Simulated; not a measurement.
# The (100) face of rock-salt TiC (20-atom slab): surface electronic structure, part 2 of 3

Wanted: the bands by layer, the work function or ionisation potential, and valence spectra of the (100) face of rock-salt TiC (20-atom slab).

What experiments report for this system:
- Work function, TiC(100) with Ti and C termination: 4.1 eV (quoted literature experimental value). Quoted in “Microstructure, Corrosion and Mechanical Properties of TiC Particles/Al-5Mg Composite Fillers for Tungsten Arc Welding of 5083 Aluminum Alloy”, 2019, pmc:6766326.

DFT, PBEsol, plane-wave PAW, scalar-relativistic; PAW set soft_1.

So far, work function, upper face (eV): step 2 (relaxing the atoms) 4.59.

## 3. Bands by layer

The main run: bands along the zone's path, each state's share in the top and middle regions, the DOS and the planar potential.

File input.yaml:

```yaml
crystal:
  lattice:
    - [3.0537113452, 0.0, 0.0]
    - [-3.0537113452, 3.0537113452, 0.0]
    - [0.0, 0.0, 32.4337]
  atoms:
    - { symbol: C, position: [1.0, 0.5, 0.7988456683] }
    - { symbol: Ti, position: [1.0, 1.0, 0.7954808562] }
    - { symbol: C, position: [1.0, 1.0, 0.7321080449] }
    - { symbol: Ti, position: [1.0, 0.5, 0.7312355126] }
    - { symbol: C, position: [1.0, 0.5, 0.6661246004] }
    - { symbol: Ti, position: [1.0, 1.0, 0.6656142462] }
    - { symbol: C, position: [1.0, 1.0, 0.599863722] }
    - { symbol: Ti, position: [1.0, 0.5, 0.599863722] }
    - { symbol: C, position: [1.0, 0.5, 0.533287907] }
    - { symbol: Ti, position: [1.0, 1.0, 0.533287907] }
    - { symbol: C, position: [1.0, 1.0, 0.466712093] }
    - { symbol: Ti, position: [1.0, 0.5, 0.466712093] }
    - { symbol: C, position: [1.0, 0.5, 0.400136278] }
    - { symbol: Ti, position: [1.0, 1.0, 0.400136278] }
    - { symbol: C, position: [1.0, 1.0, 0.3338753996] }
    - { symbol: Ti, position: [1.0, 0.5, 0.3343857538] }
    - { symbol: Ti, position: [1.0, 1.0, 0.2687644874] }
    - { symbol: C, position: [1.0, 0.5, 0.2678919551] }
    - { symbol: C, position: [1.0, 1.0, 0.2011543317] }
    - { symbol: Ti, position: [1.0, 0.5, 0.2045191438] }
kpoints:
  mp_grid: { grid: [18, 18, 1] }
scf:
  occupations: { method: fermi_dirac, width: 0.05 }
  n_extra_bands: 16
hamiltonian:
  xc: pbesol
  pseudopotentials: { kind: paw, paw: { folder: soft_1 }, xc_functional: pbe }
output:
  forces: true
  write_potential: true
  volumetric_format: []
  dos:
    projected:
      site_lists:
        layer_1: [0, 1]
        layer_2: [2, 3]
        layer_3: [5, 4]
        middle: [8, 9, 10, 11]
        other_layers: [6, 7, 12, 13, 14, 15, 16, 17, 18, 19]
    de: 0.05
    e_range: [-30, 12]
    method: { smearing: { sigma: 0.15, scheme: gaussian } }
  eigenstates:
    kpoints:
      - [0.5, 0.0, 0.0]
      - [0.45, 0.0, 0.0]
      - [0.4, 0.0, 0.0]
      - [0.35, 0.0, 0.0]
      - [0.3, 0.0, 0.0]
      - [0.25, 0.0, 0.0]
      # [... 22 more points ...]
      - [0.07142857, 0.07142857, 0.0]
      - [0.03571429, 0.03571429, 0.0]
    e_range: [-8.0, 4.0]
    unfold:
      supercell_matrix: [[1, 0, 0], [0, 1, 0], [0, 0, 1]]
      layers:
        axis: 3
        edges: [0.080775, 0.301575, 0.399832, 0.600168, 0.698678, 0.922173]
```

The run is started by

```
> dft run input.yaml --threads 4 --pin off --max-ram 11264MiB --backend cpu --events-out ev --progress --plain --runs-dir out
```

Numbers of over 12 decimals in the logs are rounded to 6 here.

Log:

```text
[...]
Crystal: 20 atoms, lattice volume = 302.449 Å³
Basis set: ecut = 420 eV, 5869 PW (Γ), exchange–correlation on 48×60×450 points (8 copies of the dense FFT grid, shifted against one another)
Bands: 96, of which v1, the nominal top of the filled ones, is band 80 counted from 1 (79 counted from 0)
Symmetry: 16 space group operations
[...]
k-points: 55 of 324
[...]
SCF iter   1: F=—  HF=-27245.677266 eV  |F-HF|=—  |Δ(HF+E_count)|=         —  Δρ=1.59e-1  dr2=1.09e2  ethr=3.10e-3  ⟨swp⟩=7.0  Hψ=25158  notcnv=0  defer=33
[...]
SCF iter  14: F=-27222.000222 eV  HF=-27222.000222 eV  |F-HF|=4.14e-8  |Δ(HF+E_count)|=   1.36e-7  Δρ=3.12e-6  dr2=4.83e-8  ethr=6.25e-11  ⟨swp⟩=8.9  Hψ=39375  notcnv=0
SCF 1 converged in 14 iterations: F = -27222.000222 eV  dr2 = 4.83e-8
[...]
NSCF: frozen V_eff on 30 k-points
[...]
SCF converged after 14 iterations
Free energy (F): -27222.000222 eV
[...]
Internal energy: -27221.980099 eV  (E = F + TS)
E sigma→0 (E₀):  -27221.990161 eV
Entropy (-TS):   -0.020123 eV (-1.006 meV/atom)
Fermi energy:    8.205430 eV
[...]
--- Forces (eV/Å), atoms counted from 1 ---
  atom   1  C     -0.00000000     0.00000000    -0.01138827
  atom   2  Ti     0.00000000     0.00000000     0.00751057
  atom   3  C      0.00000000     0.00000000     0.00537074
  atom   4  Ti     0.00000000     0.00000000    -0.00196513
  atom   5  C     -0.00000000     0.00000000     0.01673981
  atom   6  Ti     0.00000000     0.00000000    -0.01122520
  atom   7  C      0.00000000     0.00000000    -0.06836398
  atom   8  Ti     0.00000000     0.00000000    -0.21120881
  atom   9  C      0.00000000     0.00000000     0.02939205
  atom  10  Ti     0.00000000     0.00000000    -0.03870256
  atom  11  C      0.00000000     0.00000000    -0.02939205
  atom  12  Ti     0.00000000     0.00000000     0.03870256
  atom  13  C     -0.00000000     0.00000000     0.06836398
  atom  14  Ti     0.00000000     0.00000000     0.21120881
  atom  15  C      0.00000000     0.00000000    -0.01673981
  atom  16  Ti     0.00000000     0.00000000     0.01122520
  atom  17  Ti     0.00000000     0.00000000     0.00196513
  atom  18  C     -0.00000000     0.00000000    -0.00537074
  atom  19  C      0.00000000     0.00000000     0.01138827
  atom  20  Ti     0.00000000     0.00000000    -0.00751057
  max |Σ_I F_I| component: 6.07e-17 eV/Å
--- Band table (eV; the first three rows and the last of 55) ---
  k-point 0: bands = [... 76 lower, 8.1134, 8.2484, 8.2680, 8.2680, 8.5468, 8.5468, 8.5658, 8.6354, ... 12 higher]
  k-point 1: bands = [... 76 lower, 8.1754, 8.2405, 8.2486, 8.3871, 8.4119, 8.4354, 8.5124, 8.7249, ... 12 higher]
  k-point 2: bands = [... 76 lower, 8.0824, 8.0852, 8.4037, 8.4979, 8.5028, 8.5284, 8.5425, 8.6288, ... 12 higher]
  k-point 54: bands = [... 76 lower, 7.4621, 7.4621, 7.6659, 7.6659, 8.5783, 8.5783, 8.6321, 8.6321, ... 12 higher]
```

It took 79 s on 4 threads of Arm Neoverse V2, shared host; peak memory 1.8 GiB; 5.3 min of CPU time.

This step gave:

| Item | Value |
| --- | --- |
| free energy | -27222.0002 eV |
| energy at zero smearing | -27221.9902 eV |
| smearing term TS | 0.02012 eV |
| Fermi energy | 8.205 eV |
| zero of energy | Fermi level |
| share of occupied states in no projected shell | 0.0066 of the occupied states in the window |
| DOS at the Fermi level | 2.540 states/eV/cell |

A(k,E), total over k along the path and E. Zero: Fermi level.

Values in eV⁻¹, 12 rows by 16 columns, each cell a mean:
```
 3.6  3.5  3.6  7.6  7.5  9.4  1.9  1.1  3.0  4.1  4.5  4.3  7.2  7.4  9.0  1.4
 4.2  2.2  1.8  7.0  8.4  4.5  0.1  0.1  1.6  1.8  2.7  2.5  7.8  8.4  3.2  0.1
 2.5  1.7  1.8  6.2 16.5  2.0  0.1  0.1  0.5  1.9  0.3  0.3  6.5 15.3  1.0  0.1
 6.5  5.1  4.4  8.2  8.5  6.6  0.2  0.2  1.4  4.1  1.1  3.0  9.3  8.5  5.0  0.2
 6.4  6.8  5.8 10.4  6.3 10.6  4.6  2.9  6.1  6.8  8.4  7.8  9.5  6.6 10.5  3.8
 8.8  9.1 12.3  6.0  2.0  7.5 14.9 15.8 12.7  9.1 10.8 12.2  5.6  2.5  8.9 15.2
11.7  8.9  7.6  3.7  3.9  4.7  5.3  4.7  5.9  7.5  5.8  6.2  4.0  3.9  5.2  5.0
 1.5  6.8  5.6  2.8  2.3  3.7  3.4  3.2  5.5  7.4  6.0  4.9  3.0  2.4  3.9  3.3
 0.1  0.5  0.4  0.1  0.1  0.7  4.8  4.7  4.4  1.3  4.4  2.7  0.1  0.1  1.4  4.8
 0.1  0.1  0.1  0.0  0.0  0.1  2.4  3.9  0.6  0.1  0.2  0.1  0.0  0.0  0.1  3.0
 0.0  0.0  0.0  0.0  0.0  0.0  0.1  0.2  0.1  0.0  0.1  0.0  0.0  0.0  0.0  0.1
 0.0  0.0  0.0  0.0  0.0  0.0  0.0  0.1  0.0  0.0  0.0  0.0  0.0  0.0  0.0  0.0
```
Columns: k along the path (Å⁻¹) from 0 to 5.81 (not evenly spaced); rows upwards: E (eV) from -7.7 to 1.92.

A(k,E), top over k along the path and E. Zero: Fermi level.

Ten even steps from '0' (0.00 eV⁻¹) to '9' (3.91 eV⁻¹), each cell a mean:
```
123113465473001112221164654720
121002335440000200111123445200
011000433510000010022115244000
410010187300000010100003870000
000001267300000000000003771000
333322566510000001000025664000
765323433540000024200135336200
232335533441000142544455335300
234334422388313743475473224972
435676421237787667556753113468
432454211235889532234432112368
544433111123111123211321112221
343331111121000133444211111210
002321000011212323322210000121
000100000002232221132200000123
000000000001232200011000000022
000000000000111000000000000011
000000000000010000000000000000
000000000000000000000000000000
000000000000000000000000000000
000000000000000000000000000000
000000000000000000000000000000
```
Columns: k along the path (Å⁻¹) from 0 to 5.81 (not evenly spaced); rows upwards: E (eV) from -7.7 to 1.92.

A(k,E), middle over k along the path and E. Zero: Fermi level.

Values in eV⁻¹, 12 rows by 16 columns, each cell a mean:
```
1.0 1.1 1.1 2.0 1.4 2.6 0.6 0.3 0.9 1.4 1.7 1.3 1.8 1.5 2.5 0.4
1.3 0.7 0.6 2.1 2.1 1.5 0.0 0.0 0.4 0.6 0.7 0.7 2.3 2.3 1.1 0.0
0.8 0.6 0.5 1.8 5.5 0.4 0.0 0.0 0.2 0.6 0.1 0.1 2.0 5.0 0.1 0.0
1.1 0.9 1.1 2.3 2.7 1.8 0.0 0.0 0.3 0.7 0.2 0.8 2.6 2.7 1.3 0.0
1.9 1.8 1.4 3.2 1.8 3.1 0.5 0.1 1.2 1.8 1.8 1.8 2.9 1.9 2.9 0.3
2.9 3.0 3.8 1.8 0.4 2.3 4.9 5.0 4.0 2.8 3.5 3.8 1.7 0.6 2.8 4.9
4.0 2.8 2.5 1.0 1.0 1.5 2.1 2.0 2.1 2.4 1.9 2.0 1.1 1.0 1.7 2.1
0.6 2.5 2.0 1.3 1.2 1.4 0.8 0.5 1.7 2.5 2.1 1.6 1.4 1.2 1.4 0.7
0.0 0.2 0.2 0.0 0.0 0.2 1.5 1.6 1.5 0.6 1.6 1.1 0.0 0.0 0.5 1.5
0.0 0.0 0.0 0.0 0.0 0.0 0.9 1.4 0.3 0.0 0.1 0.0 0.0 0.0 0.0 1.2
0.0 0.0 0.0 0.0 0.0 0.0 0.0 0.1 0.0 0.0 0.0 0.0 0.0 0.0 0.0 0.0
0.0 0.0 0.0 0.0 0.0 0.0 0.0 0.0 0.0 0.0 0.0 0.0 0.0 0.0 0.0 0.0
```
Columns: k along the path (Å⁻¹) from 0 to 5.81 (not evenly spaced); rows upwards: E (eV) from -7.7 to 1.92.

Peaks of A(k,E) at the labelled points: for each region the eleven nearest the zero at most, each over 6 % of that point's highest, and the highest may be left out; weight and spread sum the levels within three half widths or 0.3 eV, so near peaks share levels. Peaks of the spectral function, the first 40 of 126 rows:

| point | weight on | E (eV) | A (1/eV) | weight near the peak | rms spread of levels (eV) |
| --- | --- | --- | --- | --- | --- |
| (½,0) | total | -2.56 | 25.3 | 6 | 0.139 |
| (½,0) | total | -2.18 | 16.24 | 4 | 0.052 |
| (½,0) | total | -2.08 | 16.29 | 6 | 0.142 |
| (½,0) | total | -1.84 | 13.9 | 4 | 0.117 |
| (½,0) | total | -1.34 | 13.17 | 2 | 0 |
| (½,0) | total | -0.76 | 22.25 | 6 | 0.108 |
| (½,0) | total | -0.54 | 14.19 | 6 | 0.108 |
| (½,0) | total | 0.4 | 19.96 | 4 | 0.027 |
| (½,0) | total | 1.18 | 12.92 | 2 | 0 |
| (½,0) | total | 1.9 | 12.86 | 2 | 0 |
| (½,0) | top | -2.54 | 3.964 | 0.619 | 0.009 |
| (½,0) | top | -2.18 | 3.569 | 0.842 | 0.051 |
| (½,0) | top | -2.08 | 3.177 | 1.098 | 0.131 |
| (½,0) | top | -1.84 | 1.883 | 0.639 | 0.115 |
| (½,0) | top | -1.34 | 3.029 | 0.458 | 0 |
| (½,0) | top | -0.76 | 9.423 | 2.038 | 0.082 |
| (½,0) | top | -0.54 | 2.495 | 2.038 | 0.082 |
| (½,0) | top | 0.38 | 5.176 | 0.902 | 0.021 |
| (½,0) | top | 1.18 | 2.193 | 0.338 | 0 |
| (½,0) | top | 1.9 | 2.589 | 0.403 | 0 |
| (½,0) | middle | -2.56 | 10.15 | 2.184 | 0.128 |
| (½,0) | middle | -2.18 | 3.218 | 0.715 | 0.052 |
| (½,0) | middle | -2.08 | 3.038 | 1.595 | 0.148 |
| (½,0) | middle | -1.84 | 5.839 | 1.215 | 0.105 |
| (½,0) | middle | -1.34 | 3.741 | 0.572 | 0 |
| (½,0) | middle | -0.76 | 1.16 | 1.072 | 0.079 |
| (½,0) | middle | -0.54 | 5.996 | 1.072 | 0.079 |
| (½,0) | middle | 0.42 | 7.218 | 1.22 | 0.018 |
| (½,0) | middle | 1.18 | 3.753 | 0.58 | 0 |
| (½,0) | middle | 1.9 | 3.83 | 0.596 | 0 |
| Γ | total | -1.42 | 9.098 | 4 | 0.134 |
| Γ | total | -1.32 | 8.56 | 4 | 0.192 |
| Γ | total | -1.04 | 7.425 | 2 | 0.144 |
| Γ | total | -0.66 | 11.32 | 6 | 0.131 |
| Γ | total | -0.38 | 33.72 | 14 | 0.146 |
| Γ | total | -0.3 | 36.36 | 13 | 0.115 |
| Γ | total | -0.1 | 28.15 | 16 | 0.163 |
| Γ | total | 0.06 | 22.51 | 9 | 0.173 |
| Γ | total | 0.36 | 21.83 | 9 | 0.2 |
| Γ | total | 0.6 | 21.72 | 8 | 0.136 |

The DOS has structure finer than the step of the table below, so its rows give means over 1 eV, whole bins alone (the curve runs from -14.2 to 1.62 eV). Peaks (eV: height): total -9.5: 15.7, -2.5: 25.1; C 2p -2.5: 12.9; Ti 3d -9.5: 3.41, -2.5: 11.5; C 2s -9.5: 10.7; Ti 4s -9.9: 1.37, -4.2: 0.759.

* holds the states left over by the projection beside any projected weight of its own. Table of DOS by E, zero at the Fermi level; means over each step; values in states/eV/cell:

| E (eV) | total | C 2p | Ti 3d | C 2s | Ti 4s | Ti 4p* |
| --- | --- | --- | --- | --- | --- | --- |
| -13 | 0.00250 | 0 | 0 | 8.6e-4 | 0.00163 | 8.4e-6 |
| -12 | 0.766 | 0.0141 | 0.00327 | 0.293 | 0.445 | 0.0109 |
| -11 | 2.31 | 0.0933 | 0.0764 | 1.10 | 0.985 | 0.0626 |
| -10 | 8.55 | 0.224 | 1.63 | 5.29 | 1.21 | 0.203 |
| -9 | 8.03 | 0.110 | 1.50 | 5.80 | 0.387 | 0.222 |
| -8 | 0.339 | 0.00591 | 0.0273 | 0.281 | 0.0124 | 0.0120 |
| -7 | 0 | 0 | 0 | 0 | 0 | 0 |
| -6 | 0.367 | 0.191 | 0.117 | 0.00894 | 0.0483 | 0.00192 |
| -5 | 4.05 | 2.16 | 1.31 | 0.136 | 0.400 | 0.0478 |
| -4 | 9.86 | 5.86 | 2.87 | 0.251 | 0.646 | 0.241 |
| -3 | 16.7 | 9.18 | 6.68 | 0.213 | 0.166 | 0.449 |
| -2 | 18.9 | 9.57 | 8.80 | 0.153 | 0.126 | 0.290 |
| -1 | 8.49 | 4.43 | 3.82 | 0.0580 | 0.0433 | 0.143 |
| 0 | 3.33 | 1.45 | 1.79 | 0.0137 | 0.0103 | 0.0622 |
| 1 | 6.38 | 1.38 | 4.81 | 0.0491 | 0.0443 | 0.102 |

This run's widths, added to any smearing of the DOS itself: Gaussian 0.3 eV, Lorentzian 0.2 eV plus 0.08 an eV of depth. The intensity by binding energy, zero at the Fermi level; values in % of the maximum within 13 eV:

| binding energy (eV) | 21.2 eV | 150 eV | 1486.7 eV | 5950 eV | 8047.8 eV |
| --- | --- | --- | --- | --- | --- |
| -1.0 | 2.02 | 2.14 | 1.06 | 0.712 | 0.712 |
| -0.5 | 3.34 | 3.56 | 1.54 | 0.899 | 0.887 |
| 0.0 | 11.4 | 12.9 | 4.34 | 1.65 | 1.53 |
| 0.5 | 28.8 | 30.7 | 9.60 | 3.18 | 2.87 |
| 1.0 | 49.0 | 51.7 | 16.0 | 5.41 | 4.93 |
| 1.5 | 69.7 | 74.3 | 23.6 | 8.32 | 7.66 |
| 2.0 | 92.5 | 96.4 | 32.0 | 11.5 | 10.6 |
| 2.5 | 98.5 | 96.4 | 34.9 | 13.3 | 12.4 |
| 3.0 | 76.0 | 67.2 | 27.6 | 13.6 | 13.2 |
| 3.5 | 55.0 | 43.1 | 21.7 | 17.7 | 18.7 |
| 4.0 | 46.1 | 36.4 | 22.2 | 23.2 | 25.1 |
| 4.5 | 32.4 | 26.8 | 18.5 | 21.1 | 22.9 |
| 5.0 | 19.2 | 16.6 | 12.8 | 15.1 | 16.4 |
| 5.5 | 10.2 | 9.38 | 8.34 | 9.79 | 10.6 |
| 6.0 | 5.05 | 5.40 | 5.86 | 6.38 | 6.70 |
| 6.5 | 3.13 | 4.31 | 5.83 | 5.95 | 6.08 |
| 7.0 | 2.64 | 4.76 | 7.54 | 7.50 | 7.56 |
| 7.5 | 2.89 | 6.71 | 11.7 | 11.4 | 11.4 |
| 8.0 | 4.34 | 12.5 | 22.4 | 21.3 | 21.1 |
| 8.5 | 8.38 | 26.9 | 48.5 | 45.4 | 44.7 |
| 9.0 | 13.4 | 42.2 | 82.0 | 78.2 | 77.3 |
| 9.5 | 15.6 | 47.0 | 99.8 | 99.6 | 99.4 |
| 10.0 | 12.2 | 35.5 | 81.2 | 87.4 | 88.8 |
| 10.5 | 7.42 | 21.2 | 53.8 | 63.8 | 66.3 |
| 11.0 | 4.23 | 12.7 | 35.5 | 46.0 | 48.6 |
| 11.5 | - | 7.93 | 23.8 | 32.7 | 34.9 |
| 12.0 | - | 5.00 | 15.2 | 21.4 | 22.9 |
| 12.5 | - | 3.16 | 9.08 | 12.4 | 13.3 |
| 13.0 | - | 2.12 | 5.59 | 7.30 | 7.74 |
| 13.5 | - | 1.55 | 3.82 | 4.80 | 5.05 |
| 14.0 | - | 1.20 | 2.82 | 3.45 | 3.62 |

Maxima picked by a test of local sharpness, so broad peaks and shoulders can be missing; peaks within 0.45 eV of a curve's cut are left out. Valence peaks, by row:

| photon energy (eV) | binding energy (eV) | height (% of the maximum within 13 eV) | main shell | its share (%) |
| --- | --- | --- | --- | --- |
| 21.2 | 9.45 | 15.69 | C 2s | 60.17 |
| 21.2 | 2.35 | 100 | C 2p | 71.16 |
| 150 | 9.4 | 47.4 | C 2s | 68.81 |
| 150 | 2.25 | 100 | Ti 3d | 83.57 |
| 1487 | 9.5 | 100 | C 2s | 86.17 |
| 1487 | 3.9 | 22.28 | Ti 3d | 38.59 |
| 1487 | 2.4 | 35.16 | Ti 3d | 73.28 |
| 5950 | 9.55 | 100 | C 2s | 76.63 |
| 5950 | 4.1 | 23.47 | Ti 4s | 74.22 |
| 8048 | 9.55 | 100 | C 2s | 73.46 |
| 8048 | 4.1 | 25.45 | Ti 4s | 79.06 |

The planar mean, electrostatic potential oscillates, so the rows of the table below give means over windows of 2.16 Å about each position, cut where the curve ends. Its maxima inside the range that stand out by 2 % of the span (Å: eV): 7.6: -0.755, 9.8: -0.593, 12.0: -0.672, 14.1: -0.538, 16.3: -0.554, 18.3: -0.538, 20.5: -0.672, 22.6: -0.593, 24.8: -0.755. Its minima: 6.6: -17.2, 8.6: -17.9, 10.8: -18.0, 13.0: -18.1, 15.1: -18.1, 17.3: -18.1, 19.5: -18.1, 21.6: -18.0, 23.8: -17.9, 25.8: -17.2.

From the Fermi level. Planar mean, electrostatic potential against z; means over each step:

| z (Å) | planar mean, electrostatic potential (eV) |
| --- | --- |
| 1.08 | 4.59 |
| 3.24 | 4.57 |
| 5.40 | -1.18 |
| 7.56 | -9.18 |
| 9.72 | -9.22 |
| 11.88 | -9.20 |
| 14.04 | -9.00 |
| 16.20 | -9.00 |
| 18.36 | -9.00 |
| 20.52 | -9.20 |
| 22.68 | -9.22 |
| 24.84 | -9.19 |
| 27.00 | -1.52 |
| 29.16 | 4.57 |
| 31.32 | 4.59 |

(Continued in part 3 of 3.)

[Logs are printed without paths, hosts, clocks, repeated set-up lines and the standing remarks that a program may print on its own settings, such as how far it seeks lower states.]

[Hosts, paths, dates, database ids (printed as entryN), source tags and the programs' standing remarks are cut or masked in the printed files.]

[Maps of the electrostatic potential energy from the program leave out the sawtooth potential of an applied field or a dipole correction, so their vacuum need not be flat; work functions include it.]
